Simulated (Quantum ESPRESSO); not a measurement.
# BP (F-43m): phonons against volume, part 3 of 9

Aim: how the vibrations of BP shift with volume, and the expansion that follows.

Experimental results on record:
- volume expansion coefficient 9.6 1e-6/K near room temperature (given in “Thermal expansion coefficients of high thermal conducting BAs and BP materials (three times its linear coefficient)”, 2019, arxiv:1906.04101)

Quantum ESPRESSO 7.5; DFT LDA, scalar-relativistic, plane waves, GBRV ultrasoft pseudopotentials.

So far. Step 2 (Probe on a coarse mesh): The start is under -4.8 GPa at this level and looks like an insulator or semiconductor on this mesh. Step 3 (Relaxation): After the last step pw.x solved the final cell once more on a basis chosen for it, which moves the energy without moving the atoms.

## 4. Ground state at this cell

A tight ground state at this cell gives the energy of this member; its pressure is the stress at this cutoff, which can carry an offset from the finite basis.

scf.in

```
 &control
    calculation='scf',
    prefix='x',
    outdir='./tmp',
    pseudo_dir='./pseudo',
    tprnfor=.true.,
    tstress=.true.,
 /
 &system
    ibrav=0,
    nat=2,
    ntyp=2,
    ecutwfc=40.0,
    ecutrho=240.0,
    occupations='fixed',
    nbnd=6,
 /
 &electrons
    conv_thr=1.0d-12,
    mixing_beta=0.7,
    electron_maxstep=100,
 /
ATOMIC_SPECIES
 B      10.8100  B.upf
 P      30.9738  P.upf
CELL_PARAMETERS angstrom
     0.000000000    2.246629604    2.246629604
     2.246629604    0.000000000    2.246629604
     2.246629604    2.246629604    0.000000000
ATOMIC_POSITIONS crystal
 B      0.000000000   0.000000000   0.000000000
 P      0.250000000   0.250000000   0.250000000
K_POINTS automatic
 12 12 12 0 0 0
```

The run is started by

```
$ OMP_NUM_THREADS=1 mpirun -n 8 pw.x -nk 8 -in scf.in > scf.out
```

What it wrote:

```text
[banner, memory and clock lines left out]
Program PWSCF v.7.5

     Message from routine setup:
     using ibrav=0 with symmetry is DISCOURAGED, use correct ibrav instead

     G-vector sticks info

     bravais-lattice index     =            0
     lattice parameter (alat)  =       6.0041  a.u.
     unit-cell volume          =     153.0457 (a.u.)^3
     number of atoms/cell      =            2
     number of atomic types    =            2
     number of electrons       =         8.00
     number of Kohn-Sham states=            6
     kinetic-energy cutoff     =      40.0000  Ry
     charge density cutoff     =     240.0000  Ry
     scf convergence threshold =      1.0E-12
     mixing beta               =       0.7000
     number of iterations used =            8  plain     mixing
     Exchange-correlation=  SLA  PZ   NOGX NOGC
                           (   1   1   0   0   0   0   0)

     celldm(1)=   6.004064  celldm(2)=   0.000000  celldm(3)=   0.000000
     celldm(4)=   0.000000  celldm(5)=   0.000000  celldm(6)=   0.000000

     crystal axes: (cart. coord. in units of alat)
               a(1) = (   0.000000   0.707107   0.707107 )
               a(2) = (   0.707107   0.000000   0.707107 )
               a(3) = (   0.707107   0.707107   0.000000 )

     reciprocal axes: (cart. coord. in units 2 pi/alat)
               b(1) = ( -0.707107  0.707107  0.707107 )
               b(2) = (  0.707107 -0.707107  0.707107 )
               b(3) = (  0.707107  0.707107 -0.707107 )

     PseudoPot. # 1 for B  read from file:
     ./pseudo/B.upf
     Pseudo is Ultrasoft + core correction, Zval =  3.0
     Using radial grid of  781 points,  4 beta functions with:
                l(1) =   0
                l(2) =   0
                l(3) =   1
                l(4) =   1
     Q(r) pseudized with  8 coefficients,  rinner =    1.100   1.100   1.100

     PseudoPot. # 2 for P  read from file:
     ./pseudo/P.upf
     Pseudo is Ultrasoft + core correction, Zval =  5.0
     Using radial grid of  903 points,  6 beta functions with:
                l(1) =   0
                l(2) =   0
                l(3) =   1
                l(4) =   1
                l(5) =   2
                l(6) =   2
     Q(r) pseudized with  8 coefficients,  rinner =    1.300   1.300   1.300
                                                       1.300   1.300

     atomic species   valence    mass     pseudopotential
     B                 3.00    10.81000     B ( 1.00)
     P                 5.00    30.97380     P ( 1.00)

     24 Sym. Ops. (no inversion) found

   Cartesian axes

     site n.     atom                  positions (alat units)
         1        B      tau(   1) = (   0.0000000   0.0000000   0.0000000  )
         2        P      tau(   2) = (   0.3535534   0.3535534   0.3535534  )

     number of k points=    72
                       cart. coord. in units 2pi/alat
        k(    1) = (   0.0000000   0.0000000   0.0000000), wk =   0.0011574
        k(    2) = (   0.0589256   0.0589256  -0.0589256), wk =   0.0092593
        k(    3) = (   0.1178511   0.1178511  -0.1178511), wk =   0.0092593
        k(    4) = (   0.1767767   0.1767767  -0.1767767), wk =   0.0092593
        k(    5) = (   0.2357023   0.2357023  -0.2357023), wk =   0.0092593
        k(    6) = (   0.2946278   0.2946278  -0.2946278), wk =   0.0092593
        k(    7) = (  -0.3535534  -0.3535534   0.3535534), wk =   0.0046296
        k(    8) = (   0.1178511   0.0000000  -0.0000000), wk =   0.0069444
        k(    9) = (   0.1767767   0.0589256  -0.0589256), wk =   0.0277778
        k(   10) = (   0.2357023   0.1178511  -0.1178511), wk =   0.0277778
        k(   11) = (   0.2946278   0.1767767  -0.1767767), wk =   0.0277778
        k(   12) = (   0.3535534   0.2357023  -0.2357023), wk =   0.0277778
        k(   13) = (  -0.2946278  -0.4124790   0.4124790), wk =   0.0277778
        k(   14) = (  -0.2357023  -0.3535534   0.3535534), wk =   0.0277778
        k(   15) = (  -0.1767767  -0.2946278   0.2946278), wk =   0.0277778
        k(   16) = (  -0.1178511  -0.2357023   0.2357023), wk =   0.0277778
[...]
k(   65) = (  -0.2357023  -0.4714045   0.7071068), wk =   0.0277778
        k(   66) = (  -0.1767767  -0.4124790   0.6481812), wk =   0.0555556
        k(   67) = (  -0.1178511  -0.3535534   0.5892557), wk =   0.0277778
        k(   68) = (  -0.1178511  -0.4714045   0.7071068), wk =   0.0277778
        k(   69) = (  -0.0589256  -0.4124790   0.6481812), wk =   0.0555556
        k(   70) = (   0.0000000  -0.3535534   0.5892557), wk =   0.0277778
        k(   71) = (  -0.7071068   0.2357023   0.0000000), wk =   0.0138889
        k(   72) = (  -0.7071068   0.3535534   0.0000000), wk =   0.0069444

     Dense  grid:     9577 G-vectors     FFT dimensions: (  30,  30,  30)

     Smooth grid:     5209 G-vectors     FFT dimensions: (  25,  25,  25)

     Initial potential from superposition of free atoms

     starting charge       7.9996, renormalised to       8.0000
     Starting wfcs are    8 randomized atomic wfcs

     per-process dynamical memory:    14.5 Mb

     Self-consistent Calculation

     iteration #  1     ecut=    40.00 Ry     beta= 0.70
     Davidson diagonalization with overlap
     ethr =  1.00E-02,  avg # of iterations =  3.2

     total energy              =     -21.96788173 Ry
     estimated scf accuracy    <       0.17325147 Ry

     iteration #  2     ecut=    40.00 Ry     beta= 0.70
     Davidson diagonalization with overlap
     ethr =  2.17E-03,  avg # of iterations =  2.0

     total energy              =     -22.00522597 Ry
     estimated scf accuracy    <       0.02845261 Ry

     iteration #  3     ecut=    40.00 Ry     beta= 0.70
     Davidson diagonalization with overlap
     ethr =  3.56E-04,  avg # of iterations =  1.9

     total energy              =     -22.01008623 Ry
     estimated scf accuracy    <       0.00035377 Ry

     iteration #  4     ecut=    40.00 Ry     beta= 0.70
     Davidson diagonalization with overlap
     ethr =  4.42E-06,  avg # of iterations =  6.7

     total energy              =     -22.01035723 Ry
     estimated scf accuracy    <       0.00014171 Ry

     iteration #  5     ecut=    40.00 Ry     beta= 0.70
     Davidson diagonalization with overlap
     ethr =  1.77E-06,  avg # of iterations =  2.6

     total energy              =     -22.01040216 Ry
     estimated scf accuracy    <       0.00000600 Ry

     iteration #  6     ecut=    40.00 Ry     beta= 0.70
     Davidson diagonalization with overlap
     ethr =  7.50E-08,  avg # of iterations =  5.4

     total energy              =     -22.01041806 Ry
[...]
estimated scf accuracy    <          2.6E-11 Ry

     iteration # 12     ecut=    40.00 Ry     beta= 0.70
     Davidson diagonalization with overlap
     ethr =  3.22E-13,  avg # of iterations =  3.6

     total energy              =     -22.01041822 Ry
     estimated scf accuracy    <          4.8E-11 Ry

     iteration # 13     ecut=    40.00 Ry     beta= 0.70
     Davidson diagonalization with overlap
     ethr =  3.22E-13,  avg # of iterations =  1.2

     total energy              =     -22.01041822 Ry
     estimated scf accuracy    <          5.1E-12 Ry

     iteration # 14     ecut=    40.00 Ry     beta= 0.70
     Davidson diagonalization with overlap
     ethr =  1.00E-13,  avg # of iterations =  1.1

     End of self-consistent calculation

          k = 0.0000 0.0000 0.0000 (   645 PWs)   bands (ev):

    -6.2458   9.4192   9.4192   9.4192  12.8400  12.8400

          k = 0.0589 0.0589-0.0589 (   640 PWs)   bands (ev):

    -6.1176   8.4507   9.2007   9.2007  13.1415  13.1436

          k = 0.1179 0.1179-0.1179 (   649 PWs)   bands (ev):

    -5.7362   6.5500   8.7411   8.7411  13.5111  13.7578

          k = 0.1768 0.1768-0.1768 (   640 PWs)   bands (ev):

    -5.1130   4.5053   8.2823   8.2823  13.5340  14.2064

          k = 0.2357 0.2357-0.2357 (   646 PWs)   bands (ev):

    -4.2798   2.5794   7.9269   7.9269  13.4594  14.2785

          k = 0.2946 0.2946-0.2946 (   646 PWs)   bands (ev):

    -3.3468   0.9676   7.7081   7.7081  13.3905  14.1694

          k =-0.3536-0.3536 0.3536 (   652 PWs)   bands (ev):

    -2.8017   0.1929   7.6347   7.6347  13.3646  14.1078

          k = 0.1179 0.0000-0.0000 (   645 PWs)   bands (ev):

    -6.0749   8.7699   8.7699   8.8788  12.5046  13.6744

          k = 0.1768 0.0589-0.0589 (   653 PWs)   bands (ev):

    -5.7777   7.2049   8.2299   8.7108  12.5966  14.2573

          k = 0.2357 0.1179-0.1179 (   648 PWs)   bands (ev):

    -5.2342   5.2260   7.7684   8.2683  13.0436  14.4836

          k = 0.2946 0.1768-0.1768 (   639 PWs)   bands (ev):

    -4.4668   3.2699   7.4598   7.7723  13.2840  14.5122

          k = 0.3536 0.2357-0.2357 (   645 PWs)   bands (ev):

    -3.5460   1.5399   7.3281   7.3458  13.3229  14.4496

          k =-0.2946-0.4125 0.4125 (   651 PWs)   bands (ev):

    -2.7725   0.3904   7.0405   7.3739  13.3742  14.4144

          k =-0.2357-0.3536 0.3536 (   652 PWs)   bands (ev):

    -2.9703   0.6646   6.8856   7.5850  13.5164  14.4330

          k =-0.1768-0.2946 0.2946 (   644 PWs)   bands (ev):

    -3.8616   2.0812   6.9011   7.9387  13.7038  14.3314

          k =-0.1179-0.2357 0.2357 (   645 PWs)   bands (ev):

    -4.7456   3.9099   7.0990   8.3976  13.8439  14.1352

          k =-0.0589-0.1768 0.1768 (   646 PWs)   bands (ev):

[...]
k =-0.0000-0.1179 0.1179 (   642 PWs)   bands (ev):

[...]
k = 0.2357 0.0000-0.0000 (   653 PWs)   bands (ev):

[...]
k = 0.2946 0.0589-0.0589 (   655 PWs)   bands (ev):

[...]
k = 0.3536 0.1179-0.1179 (   650 PWs)   bands (ev):

[...]
k = 0.4125 0.1768-0.1768 (   649 PWs)   bands (ev):

[...]
k =-0.2357-0.4714 0.4714 (   662 PWs)   bands (ev):

[...]
k =-0.1768-0.4125 0.4125 (   656 PWs)   bands (ev):

[...]
k =-0.1179-0.3536 0.3536 (   647 PWs)   bands (ev):

[...]
k =-0.0589-0.2946 0.2946 (   643 PWs)   bands (ev):

[...]
k = 0.0000-0.2357 0.2357 (   644 PWs)   bands (ev):

[...]
k = 0.3536 0.0000 0.0000 (   649 PWs)   bands (ev):

[...]
k = 0.4125 0.0589-0.0589 (   651 PWs)   bands (ev):

[...]
k = 0.4714 0.1179-0.1179 (   652 PWs)   bands (ev):

[...]
k =-0.1768-0.5303 0.5303 (   655 PWs)   bands (ev):

[...]
k =-0.1179-0.4714 0.4714 (   664 PWs)   bands (ev):

[...]
k =-0.0589-0.4125 0.4125 (   662 PWs)   bands (ev):

[...]
k = 0.0000-0.3536 0.3536 (   656 PWs)   bands (ev):

[...]
k = 0.4714 0.0000-0.0000 (   644 PWs)   bands (ev):

[...]
k = 0.5303 0.0589-0.0589 (   656 PWs)   bands (ev):

[...]
k =-0.1179-0.5893 0.5893 (   660 PWs)   bands (ev):

[...]
k =-0.0589-0.5303 0.5303 (   660 PWs)   bands (ev):

[...]
k = 0.5893 0.0000-0.0000 (   660 PWs)   bands (ev):

[...]
k = 0.0000-0.5893 0.5893 (   656 PWs)   bands (ev):

[...]
k =-0.7071 0.0000 0.0000 (   652 PWs)   bands (ev):

[...]
k = 0.2357 0.1179 0.0000 (   652 PWs)   bands (ev):

[...]
k = 0.2946 0.1768-0.0589 (   647 PWs)   bands (ev):

[...]
k = 0.3536 0.2357-0.1179 (   641 PWs)   bands (ev):

[...]
k = 0.3536 0.1179 0.0000 (   652 PWs)   bands (ev):

[...]
k = 0.4125 0.1768-0.0589 (   652 PWs)   bands (ev):

[...]
k = 0.0000-0.2357 0.3536 (   650 PWs)   bands (ev):

[...]
k = 0.4714 0.1179-0.0000 (   656 PWs)   bands (ev):

[...]
k = 0.0000-0.3536 0.4714 (   660 PWs)   bands (ev):

[...]
k =-0.1179-0.5893 0.7071 (   656 PWs)   bands (ev):

[...]
k =-0.0589-0.5303 0.6482 (   657 PWs)   bands (ev):

[...]
k =-0.0000-0.4714 0.5893 (   661 PWs)   bands (ev):

[...]
k =-0.7071 0.1179-0.0000 (   662 PWs)   bands (ev):

[...]
k =-0.2357-0.4714 0.7071 (   656 PWs)   bands (ev):

[...]
k =-0.1768-0.4125 0.6482 (   659 PWs)   bands (ev):

[...]
k =-0.1179-0.3536 0.5893 (   660 PWs)   bands (ev):

[...]
k =-0.1179-0.4714 0.7071 (   660 PWs)   bands (ev):

    -1.8079   1.8501   3.9169   4.7260  13.2166  14.1293

          k =-0.0589-0.4125 0.6482 (   662 PWs)   bands (ev):

    -1.2197   1.3988   3.3711   4.5148  13.7099  15.5793

          k = 0.0000-0.3536 0.5893 (   663 PWs)   bands (ev):

    -1.4236   1.5698   3.1802   4.8682  14.0119  15.9653

          k =-0.7071 0.2357 0.0000 (   654 PWs)   bands (ev):

    -1.0417   1.1725   3.9591   4.0679  13.1925  13.8197

          k =-0.7071 0.3536 0.0000 (   648 PWs)   bands (ev):

    -0.9572   1.3622   3.5556   3.7539  14.6521  16.7577

     highest occupied, lowest unoccupied level (ev):     9.4192   10.5641

!    total energy              =     -22.01041822 Ry
     estimated scf accuracy    <          4.6E-13 Ry

     The total energy is the sum of the following terms:
     one-electron contribution =       6.97393006 Ry
     hartree contribution      =       1.23240345 Ry
     xc contribution           =      -9.02457549 Ry
     ewald contribution        =     -21.19217625 Ry

     convergence has been achieved in  14 iterations

     Forces acting on atoms (cartesian axes, Ry/au):

     atom    1 type  1   force =    -0.00000000    0.00000000    0.00000000
     atom    2 type  2   force =     0.00000000   -0.00000000   -0.00000000

     Total force =     0.000000     Total SCF correction =     0.000000

     Computing stress (Cartesian axis) and pressure

          total   stress  (Ry/bohr**3)                   (kbar)     P=       -0.13
  -0.00000088  -0.00000000  -0.00000000           -0.13       -0.00       -0.00
  -0.00000000  -0.00000088  -0.00000000           -0.00       -0.13       -0.00
  -0.00000000   0.00000000  -0.00000088           -0.00        0.00       -0.13

     XML data file, charge density, pseudopotentials, collected wavefunctions
```

Run time: 1.8 s. Hardware: 8 MPI ranks of Intel Xeon 6975P-C (Granite Rapids), shared host.

Numbers from this step:

| Quantity | Value |
| --- | --- |
| pressure | -0.01300 GPa |
| gap on the k-mesh | 1.145 eV |

On a basis chosen for the relaxed cell the pressure is -0.013 GPa, small enough for phonons.

(Continued in part 4 of 9.)

[Logs are printed without paths, hosts, clocks, repeated set-up lines and the standing remarks that a program may print on its own settings, such as how far it seeks lower states.]

[Hosts, paths, dates, database ids (printed as entryN), source tags and the programs' standing remarks are cut or masked in the printed files.]

[A step with changed settings may run another functional than the one named; its input shows which.]

[Of the runs on displaced cells, only some may be shown.]
